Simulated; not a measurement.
Planning a run of the program on SrSnO3 (Pm-3m). The input:

```yaml
crystal:
  lattice:
    - [4.0254, 0.0, 0.0]
    - [0.0, 4.0254, 0.0]
    - [0.0, 0.0, 4.0254]
  atoms:
    - { symbol: Sr, position: [0.5, 0.5, 0.5] }
    - { symbol: Sn, position: [0.0, 0.0, 0.0] }
    - { symbol: O, position: [0.5, 0.0, 0.0] }
    - { symbol: O, position: [0.0, 0.5, 0.0] }
    - { symbol: O, position: [0.0, 0.0, 0.5] }
kpoints:
  mp_grid: { grid: [4, 4, 4] }
hamiltonian:
  xc: lda
  pseudopotentials: { kind: paw, source: dft }
scf:
  occupations: { method: fixed }
gw:
  n_empty_bands: 765
  ecut_chi: 299.0
  qp_bands: [v2, c2]
  qp_kpoints: band_edges
  screening: { model: contour_deformation }
```

The database entry behind the starting cell is an old determination (1946), so it need not match the best structure at ambient conditions.

```sh
dft run input.yaml --threads 3 --pin off --max-ram 92160MiB --backend cuda --events-out ev --progress --plain --runs-dir out --devices 1 --max-vram 13GiB  # rebuilt from the run's record
```

How long will it take on 1 × NVIDIA H100 80GB HBM3 (shared by 6 runs) with 3 threads of AMD EPYC 7R13 (Zen 3), shared host, and how much memory?

It took 23 s; on shared hardware allow 12 s to 47 s. Peak host memory was 2.8 GiB. The sizes that set the cost: 4169 plane waves a state, 10 irreducible k points, 790 bands summed, 751 plane waves in the screening and 8 SCF cycles.

The screening grows as filled bands × empty bands × pairs of k points, times the square of the screening basis for the matrix.

[Paths, hosts, dates, memory and timing lines, banners, echoed tables and standing remarks are left out of the program output.]

[Logs are printed without paths, hosts, clocks, repeated set-up lines and the standing remarks that a program may print on its own settings, such as how far it seeks lower states.]

[Runs of the session that timed out or met a known fault of the program may be left out.]

[Cells called generated may have been cut or substituted from an entry of the Crystallography Open Database or the Materials Project.]

[Hosts, paths, dates, database ids (printed as entryN), source tags and the programs' standing remarks are cut or masked in the printed files.]
